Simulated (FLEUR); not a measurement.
# Calculated records

### Magnetic state of NaCrO2 from several starts

It takes space group R-3m (No. 166, trigonal). The conventional cell has a = 2.973 Å, b = 2.973 Å, c = 15.965 Å, α = 90.00°, β = 90.00°, γ = 120.00°. Na has 6 O at 2.35 Å nearest. Nearest to Cr lie 6 O at 2.01 Å. Nearest to O lie 3 Cr at 2.01 Å and 3 Na at 2.35 Å. Farther neighbours and most contacts between anions are not listed.

```xyz
8
Lattice="1.4863 0.8581 5.3218 -1.4863 0.8581 5.3218 0.0000 -3.4323 10.6436" Properties=species:S:1:pos:R:3 pbc="T T T"
Na    0.0000    0.0000    7.9827
Na    0.0000   -1.7162   13.3045
Cr    0.0000    0.0000    0.0000
Cr    0.0000   -1.7162    5.3218
O     0.0000    0.0000    4.2659
O     0.0000   -1.7162    9.5877
O     0.0000    0.0000   11.6995
O     0.0000   -1.7162   17.0213
```

```yaml
method: PBEsol; all-electron FLAPW, Dirac cores, scalar-relativistic bands
program: FLEUR MaX-R8.1
settings_of_one_run: kmax 4.4 1/bohr, gmax 13.2 1/bohr, muffin tin radii Na: 2.8, Cr: 2.37, O: 1.34 bohr, lmax Na: [10, 8], Cr: [8, 6], O: [6, 4], hist occupations, smearing width 0.08 eV, mixer Anderson, mixing 0.05, max iterations 130, stop 2.00e-5 me/bohr³, collinear spin, 8×8×4 k-mesh, mesh matched on, starting moments 0 0 3 -3 0 0 0 0 μB
cost: 4 runs, 22 min in all on 4 MPI ranks of Arm Neoverse V1, shared host (the runs of this entry)
notes: Only 4 starts were tried; other patterns of signs, canted and longer-period orders were not.
lowest_state_found: antiferromagnetic (initial antiferro q=(0,0,1/2) +-)
largest_site_spin_moment: 2.70 μB
next_finished_state: antiferromagnetic, 65.3 meV a seeded atom higher
energy_gained_by_spin_polarisation: 1104 meV a seeded atom
```

The lowest state found is antiferromagnetic, reached from the start antiferro q=(0,0,1/2) +-, with moments up to 2.70 μB. The next finished state costs 65 meV a seeded atom.

[Logs and program files are shortened in this print: banners, set-up blocks, solver, clock and traceback lines can be left out without a mark of their own.]

[Logs are printed without paths, hosts, clocks, repeated set-up lines and the standing remarks that a program may print on its own settings, such as how far it seeks lower states.]

[Hosts, paths, dates, database ids (printed as entryN), source tags and the programs' standing remarks are cut or masked in the printed files.]

[Where a cell is said to come from a database of computed structures, the database is the Materials Project.]
